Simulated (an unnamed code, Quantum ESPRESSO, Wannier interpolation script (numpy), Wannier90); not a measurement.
# ZrTi: spin Hall conductivity from Wannier functions, part 2 of 3

How well does ZrTi turn a charge current into a spin current?

Quantum ESPRESSO and Wannier90; PBE, plane waves, spinors with spin–orbit coupling; Wannier interpolation.

So far. Step 2 (SCF on spinors): The run, held to time reversal, converged; its Fermi energy lies at 13.62 eV on this program's zero.

## 7. Check of the interpolation

Level of this step: PBE plane-wave DFT on spinors with spin-orbit coupling, PseudoDojo norm-conserving fully relativistic potentials; Wannier interpolation (Wannier90).

Before any sum the model is held against the path.

w.win reads:

```
(the same file with)
geninterp = true
```

Launch:

```console
OMP_NUM_THREADS=1 postw90.x w > geninterp.out
```

Log:

```text
[excerpt: banners, tables of k-points and intermediate centres left out]
                                    SYSTEM
                                    ------
                              Lattice Vectors (Ang)
                    a_1     3.108994   0.000000   0.000000
                    a_2    -1.554497   2.692468   0.000000
                    a_3     0.000000   0.000000   4.920467
                   Unit Cell Volume:      41.18858  (Ang^3)
                        Reciprocal-Space Vectors (Ang^-1)
                    b_1     2.020970   1.166808  -0.000000
                    b_2     0.000000   2.333616   0.000000
                    b_3     0.000000  -0.000000   1.276949
 *----------------------------------------------------------------------------*
 |   Site       Fractional Coordinate          Cartesian Coordinate (Ang)     |
 +----------------------------------------------------------------------------+
 | zr   1   0.00000   0.00000   0.00000   |    0.00000   0.00000   0.00000    |
 | ti   1   0.33333   0.66667   0.50000   |   -0.00000   1.79498   2.46023    |
 *----------------------------------------------------------------------------*
 *-------------------------------- POSTW90 -----------------------------------*
 |  Number of Wannier Functions               :                36             |
 |  Number of electrons per state             :                 1             |
 |  Scissor shift applied to conduction bands :             0.000             |
 |  Number of valence bands                   :       not defined             |
 |  Fermi energy (eV)                         :             0.000             |
 |  Output verbosity (1=low, 5=high)          :                 1             |
 |  Timing Level (1=low, 5=high)              :                 1             |
[... cut ...]
 *----------------------------------------------------------------------------*
 *----------------------------------------------------------------------------*
 *------------------------Generic Band Interpolation--------------------------*
 |  Compute Properties at given k-points      :                 T             |
 |  Calculate band gradients                  :                 F             |
 |  Write data into a single file             :                 T             |
 *----------------------------------------------------------------------------*
 *---------------------------------- K-MESH ----------------------------------*
 +----------------------------------------------------------------------------+
 |                    Distance to Nearest-Neighbour Shells                    |
 |                    ------------------------------------                    |
 |          Shell             Distance (Ang^-1)          Multiplicity         |
 |          -----             -----------------          ------------         |
 +----------------------------------------------------------------------------+
 | The b-vectors are chosen automatically                                     |
 | The following shells are used:                       1,  2                 |
 +----------------------------------------------------------------------------+
 |                        Shell   # Nearest-Neighbours                        |
 |                        -----   --------------------                        |
 |                          1               2                                 |
 |                          2               6                                 |
 +----------------------------------------------------------------------------+
 | Completeness relation is fully satisfied [Eq. (B1), PRB 56, 12847 (1997)]  |
 +----------------------------------------------------------------------------+
 |                  b_k Vectors (Ang^-1) and Weights (Ang^2)                  |
 |                  ----------------------------------------                  |
 |            No.         b_k(x)      b_k(y)      b_k(z)        w_b           |
 |            ---        --------------------------------     --------        |
 +----------------------------------------------------------------------------+
 |                           b_k Directions (Ang^-1)                          |
 |                           -----------------------                          |
 |            No.           x           y           z                         |
 |            ---        --------------------------------                     |
 +----------------------------------------------------------------------------+
 Reading restart information from file w.chk :
 written on   at 23:22:16 ... done
 *---------------------------------------------------------------------------*
 |                      Generic Band Interpolation routines                  |
 *---------------------------------------------------------------------------*
 |                                All done.                                  |
 *---------------------------------------------------------------------------*
 *===========================================================================*
 *===========================================================================*
 All done: postw90 exiting
```

Wannier model against the run's bands. The electronic bands at the labelled points (eV, zero at the Fermi level; # counts the bands kept):

```csv
point,#5,#6,#7,#8,#9,#10,#11,#12
Γ,0.67,0.67,0.72,0.72,0.86,0.86,0.99,0.99
halfway,-0.92,-0.92,-0.49,-0.49,0.65,0.65,0.90,0.90
M,-2.03,-2.03,-0.48,-0.48,0.41,0.41,0.63,0.63
halfway,-1.76,-1.75,-0.78,-0.77,0.18,0.20,0.50,0.51
K,-1.30,-1.21,-1.17,-1.13,0.01,0.04,0.32,0.34
halfway,-1.14,-1.14,-0.91,-0.90,0.47,0.47,0.66,0.66
Γ,0.67,0.67,0.72,0.72,0.86,0.86,0.99,0.99
halfway,0.36,0.36,0.54,0.54,0.57,0.57,0.61,0.61
A,-0.08,-0.08,0.02,0.02,0.58,0.58,0.60,0.60
halfway,-0.70,-0.70,-0.64,-0.64,0.32,0.32,0.49,0.49
L,-0.96,-0.96,-0.76,-0.76,1.07,1.07,1.38,1.38
```

The same for DFT:

```csv
point,#5,#6,#7,#8,#9,#10,#11,#12
Γ,0.67,0.67,0.72,0.72,0.86,0.86,0.99,0.99
M,-2.03,-2.03,-0.49,-0.49,0.42,0.42,0.64,0.64
K,-1.31,-1.23,-1.22,-1.16,-0.01,0.03,0.32,0.33
Γ,0.67,0.67,0.72,0.72,0.86,0.86,0.99,0.99
A,0.00,0.00,0.07,0.07,0.57,0.57,0.60,0.60
L,-0.96,-0.96,-0.78,-0.78,0.96,0.96,1.36,1.36
```

Numbers from this step:

```
miss along the path near the Fermi energy, r.m.s.  : 0.0171 eV
miss along the path near the Fermi energy, largest : 0.1049 eV
```

## 8. Sums over the zone

Now the model is summed over the zone. Several meshes show the convergence; the finer ones use the symmetry of the state to skip equivalent points.

A script takes Wannier90's subspace and gauge as they are, with no iterations of its own, and reads the exact spin matrices. Pairs of states closer than 0.02 eV are damped in the spin and orbital sums (the key broadening serves the optics alone). Meshes are rounded to multiples of the Wannier mesh, and the results are averaged over the point group, which imposes its zeros and equalities. 

berry.in reads:

```
seed = w
model = wannier90
reduce_mesh = true
fermi_energy = 13.61555
temperature = 300
threads = 2
electrons = 8
meshes = 25 25 15  50 50 30  75 75 45
outer_window = 7.56 49.22
frozen_window = 7.56 16.62
broadening = 0.1
plane = -0.0 -0.5 -0.5  0 1 0  0 0 1
plane_points = 61
node_window = 0.2
node_mesh = 14
```

Launch:

```console
python berry.py berry.in
```

Log:

```text
Wannier interpolation of Berry-phase quantities

 bands 74, functions 36, k-points 75 (5 5 3), neighbours 8
 states in the outer window: 68 to 72; frozen: 14 to 20
 subspace: Omega_I = 35.2142 A^2 [...]; least singular value of the projections 3.51e-02; [...]; share on the trial orbitals 0.9738
 total spread 60.0492 A^2
   n      centre (A)                     spread (A^2)
   1    0.0000    0.0000    0.0000     2.5659
   2    0.0000    0.0000    0.0000     2.5659
   3    0.0000    0.0000    0.0000     2.7892
   4    0.0000    0.0000    0.0000     2.7892
   5    0.0000   -0.0290    0.0000     2.7704
   6    0.0000   -0.0290    0.0000     2.7704
[...]
sums are averaged over 24 operations of the point group (12 with time reversal)
 Fermi level of the model for 8 electrons at 300 K: 13.5944 eV (-21 meV from the typed one)
 model ready after 13 s

 anomalous Hall conductivity at the Fermi level (S/cm)
   mesh            T = 0: yz          zx          xy    |  T: yz          zx          xy       seconds   points summed
   25   25   15          0.0         0.0         0.0  |         0.0         0.0         0.0      23.5      9375
   50   50   30          0.0         0.0         0.0  |         0.0         0.0         0.0      15.8      6300
   75   75   45          0.0         0.0         0.0  |         0.0         0.0         0.0      43.5     16200
 mesh 25 25 15: spin Hall z:xy x:yz y:zx    -198.4     -23.9      31.7; orbital    2845.0    5188.1    4215.5; Nernst   0.000   0.000   0.000
 mesh 50 50 30: spin Hall z:xy x:yz y:zx    -201.2     -33.8      22.8; orbital    2845.5    5200.9    4209.9; Nernst   0.000   0.000   0.000
 mesh 75 75 45: spin Hall z:xy x:yz y:zx    -200.0     -31.4      23.3; orbital    2845.9    5200.6    4209.1; Nernst   0.000   0.000   0.000
 largest part removed by the averaging on the shifted mesh 25 25 15 (noise of model and mesh): ahc 3, shc 16, ohc 5

 at the Fermi level, T = 300 K: states below 8.000, density of states 1.984 /eV a cell
[...]
plasma energies xx yy zz (eV):    3.711    3.711    3.321
[...]
spin Hall conductivity ((hbar/e) S/cm); rows current, columns field
   x         0.0        0.0        0.0
             0.0        0.0      -31.4
             0.0      -23.3        0.0
   y         0.0        0.0       31.4
             0.0        0.0        0.0
            23.3        0.0        0.0
   z         0.0     -200.0        0.0
           200.0        0.0        0.0
             0.0        0.0        0.0
 orbital (atom-centred) Hall conductivity ((hbar/e) S/cm); rows current, columns field
   x         0.0        0.0        0.0
             0.0        0.0     5200.6
             0.0    -4209.1        0.0
   y         0.0        0.0    -5200.6
             0.0        0.0        0.0
          4209.1        0.0        0.0
   z         0.0     2845.9        0.0
         -2845.9        0.0        0.0
             0.0        0.0        0.0
[...]
curvature map on 61 x 61 points: largest |Omega| x y z (A^2)      210.3        0.0        0.0

 touching points of neighbouring bands within 0.2 eV: 40 found (18 s; the search isn't exhaustive)
    k (fractional)              lower band  E-EF (eV)  Chern number
   0.0002  -0.0002   0.4881        7       0.050 line or unresolved
   0.0010  -0.0001  -0.4998        5      -0.059 line or unresolved
   0.0000   0.1478  -0.3985        7      -0.025 line or unresolved
   0.1478   0.0000  -0.3985        7      -0.025 line or unresolved
  -0.1383   0.0000   0.3775        7       0.068 line or unresolved
   0.0000  -0.1383   0.3775        7       0.068 line or unresolved
   0.1483  -0.1483  -0.3997        7      -0.031 line or unresolved
  -0.1483   0.1483  -0.3997        7      -0.031 line or unresolved
   0.0000  -0.1265  -0.3550        7       0.169 line or unresolved
  -0.1265   0.0000  -0.3550        7       0.169 line or unresolved
   0.1427   0.0000  -0.1018        7       0.070 line or unresolved
   0.0000   0.1427  -0.1018        7       0.070 line or unresolved
   0.1819   0.0000   0.0705        7      -0.174 line or unresolved
   0.0000   0.1819   0.0705        7      -0.174 line or unresolved
   0.1583   0.1583  -0.4814        9       0.141 line or unresolved
   0.4589   0.2286  -0.5000       11       0.105 line or unresolved
   0.2286   0.4589   0.5000       11       0.105 line or unresolved
   0.1583  -0.3167   0.4814        9       0.141 line or unresolved
  -0.3167   0.1583   0.4814        9       0.141 line or unresolved
  -0.3220  -0.3220   0.2567       11       0.119 line or unresolved
  -0.2620  -0.4792  -0.5000       11       0.080 line or unresolved
  -0.4792  -0.2620  -0.5000       11       0.080 line or unresolved
   0.3220   0.3220  -0.2567       11       0.119 line or unresolved
   0.2334   0.3006  -0.5000       11       0.098 line or unresolved
   0.3006   0.2334   0.5000       11       0.098 line or unresolved
  -0.3333  -0.3333   0.2573       11       0.112 line or unresolved
  -0.1005   0.1952  -0.0209        6      -0.142 line or unresolved
   0.1953  -0.1003  -0.0209        6      -0.143 line or unresolved
  -0.3333  -0.3333  -0.2790       10       0.075 line or unresolved
  -0.2147  -0.3951  -0.5000       11       0.125 line or unresolved
  -0.3951  -0.2147   0.5000       11       0.125 line or unresolved
  -0.0951   0.1953   0.0209        6      -0.143 line or unresolved
   0.1953  -0.0951   0.0209        6      -0.143 line or unresolved
  -0.3333  -0.3333   0.2790       10       0.075 line or unresolved
   0.3561   0.3220  -0.2567       11       0.119 line or unresolved
   0.3220   0.3561  -0.2567       11       0.119 line or unresolved
  -0.3561  -0.3220  -0.2567       11       0.119 line or unresolved
  -0.3220  -0.3561  -0.2567       11       0.119 line or unresolved
   0.3561   0.3220   0.2567       11       0.119 line or unresolved
   0.3220   0.3561   0.2567       11       0.119 line or unresolved

 done after 125 s
```

The job ended after 2.1 min (2 threads; peak memory 0.42 GiB; 3.6 min of CPU time).

Counting electrons on the dense mesh moves the Fermi energy by -21 meV from the typed one; the mesh and smearing of the self-consistent run and the miss of the model all enter. All sums of the script use the moved value.

The model follows the run's bands within 1.5 eV of the Fermi energy to 17 meV r.m.s. and 105 meV at worst, inside the 50 and 400 meV that were set as limits.

On the meshes from coarse to fine the spin Hall component z:xy at 300 K reads -198, -201 and -200 (hbar/e) S/cm. The last step changes it by under 1 %, so at the Fermi energy the sum has settled for this model.

T = 300 K, mesh [75, 75, 45]. Spin Hall conductivity against shift of the Fermi energy, zero at the neutral filling; values in (hbar/e) S/cm:

```csv
shift of the Fermi energy (eV),z:xy,x:yz,y:zx
-1.50,164,160,87.7
-1.40,149,138,51.7
-1.35,115,138,46.2
-1.25,13.5,87.5,13.2
-1.20,12.7,54.6,1.4
-1.10,-70.7,37.4,23.5
-1.00,-50.6,85.5,105
-0.95,-25,87.8,137
-0.85,-8.1,81.8,210
-0.75,-69.6,33.9,196
-0.70,-102,8.2,153
-0.60,-153,-57.3,82.3
-0.55,-173,-32.2,99.2
-0.45,-175,3,109
-0.35,-130,14.7,57.7
-0.30,-144,4.7,3
-0.20,-179,-8.2,10.8
-0.10,-158,-24,31.6
-0.05,-162,-31.1,37
0.00,-200,-31.4,23.3
0.05,-211,-23.4,-34.1
0.10,-114,-46.1,-107
0.20,-13.1,-248,-87.4
0.30,-38.7,-420,15.5
0.35,-65.4,-464,29.4
0.45,-154,-510,-2.2
0.55,-407,-544,-76.6
0.60,-528,-620,-170
0.70,-558,-907,-509
0.75,-450,-888,-522
0.85,-223,-592,-292
0.95,-149,-232,-34.2
1.00,-32.5,-164,-19.4
1.10,46.3,-250,-104
1.20,41,-350,-82.4
1.25,45.2,-348,-32.6
1.35,60.6,-374,-49.1
1.40,73.8,-366,-77.3
1.50,58.1,-174,58.1
```

Sign(Ω) log10(1 + |Ω|/Å²), Ω along x of the filled states over k along [0.0, 1.0, 0.0] and k along [0.0, 0.0, 1.0].

Ten even steps from '_' (-1.01) to '@' (1.01), each cell a mean:
```
++++++++++++++++========++**++++**++========++++++++++++++++
******########++----==++****++++****++==----++########******
**######%%%%%%++::..--++++++++++++++++--..::++%%%%%%######**
########%%@@@@**....++++++++++++++++++++....**@@@@%%########
########%%@@@@##::..++++++++====++++++++..::##@@@@%%########
******##%%@@@@%%==::++++++========++++++::==%%@@@@%%##******
++++++**%%@@@@##==--==++============++==--==##@@@@%%**++++++
++++++**%%%%%%##==--++++============++++--==##%%%%%%**++++++
==++++**##%%##**==--++++============++++--==**##%%##**++++==
==++++****##**++==--====================--==++**##****++++==
==++++++++++++++====++================++====++++++++++++++==
++==============++++==++++========++++==++++==============++
++====----::--==++**++++++++====++++++++**++==--::----====++
++====--::..::--++**====++++====++++====**++--::..::--====++
======--......::++**====++++====++++====**++::......--======
======--..____::++**++==++++====++++==++**++::____..--======
------::..____..++##======++====++======##++..____..::------
::::::::..____::##%%====================%%##::____..::::::::
::::::::..____--%%%%====================%%%%--____..::::::::
--::::::......==##%%**================**%%##==......::::::--
------::::::::==****++==----====----==++****==::::::::------
================++++++++==--====--==++++++++================
```
Columns: k along [0.0, 1.0, 0.0] from -0.5 to 0.5; rows upwards: k along [0.0, 0.0, 1.0] from -0.5 to 0.5.

Touching points found near the Fermi energy:

```csv
k1,k2,k3,lower band of the model,E - EF (eV),Chern number (0: line or unresolved)
2.00e-4,-2.00e-4,0.4881,7,0.05,0
0.001,-1.00e-4,-0.4998,5,-0.059,0
0,0.1478,-0.3985,7,-0.025,0
0.1478,0,-0.3985,7,-0.025,0
-0.1383,0,0.3775,7,0.068,0
0,-0.1383,0.3775,7,0.068,0
0.1483,-0.1483,-0.3997,7,-0.031,0
-0.1483,0.1483,-0.3997,7,-0.031,0
0,-0.1265,-0.355,7,0.169,0
-0.1265,0,-0.355,7,0.169,0
0.1427,0,-0.1018,7,0.07,0
0,0.1427,-0.1018,7,0.07,0
0.1819,0,0.0705,7,-0.174,0
0,0.1819,0.0705,7,-0.174,0
0.1583,0.1583,-0.4814,9,0.141,0
0.4589,0.2286,-0.5,11,0.105,0
0.2286,0.4589,0.5,11,0.105,0
0.1583,-0.3167,0.4814,9,0.141,0
-0.3167,0.1583,0.4814,9,0.141,0
-0.322,-0.322,0.2567,11,0.119,0
-0.262,-0.4792,-0.5,11,0.08,0
-0.4792,-0.262,-0.5,11,0.08,0
0.322,0.322,-0.2567,11,0.119,0
0.2334,0.3006,-0.5,11,0.098,0
0.3006,0.2334,0.5,11,0.098,0
-0.3333,-0.3333,0.2573,11,0.112,0
-0.1005,0.1952,-0.0209,6,-0.142,0
0.1953,-0.1003,-0.0209,6,-0.143,0
-0.3333,-0.3333,-0.279,10,0.075,0
-0.2147,-0.3951,-0.5,11,0.125,0
-0.3951,-0.2147,0.5,11,0.125,0
-0.0951,0.1953,0.0209,6,-0.143,0
0.1953,-0.0951,0.0209,6,-0.143,0
-0.3333,-0.3333,0.279,10,0.075,0
0.3561,0.322,-0.2567,11,0.119,0
0.322,0.3561,-0.2567,11,0.119,0
-0.3561,-0.322,-0.2567,11,0.119,0
-0.322,-0.3561,-0.2567,11,0.119,0
0.3561,0.322,0.2567,11,0.119,0
0.322,0.3561,0.2567,11,0.119,0
```

(Part 2 of 3 ends here.)

[Logs and program files are shortened in this print: banners, set-up blocks, solver, clock and traceback lines can be left out without a mark of their own.]

[Logs are printed without paths, hosts, clocks, repeated set-up lines and the standing remarks that a program may print on its own settings, such as how far it seeks lower states.]

[Hosts, paths, dates, database ids (printed as entryN), source tags and the programs' standing remarks are cut or masked in the printed files.]

[Where a cell is said to come from a database of computed structures, the database is the Materials Project.]

[Lattice constants of own cells that a recipe calls measured were typed without a cited source.]

[This study's Quantum ESPRESSO runs used version 7.5.]
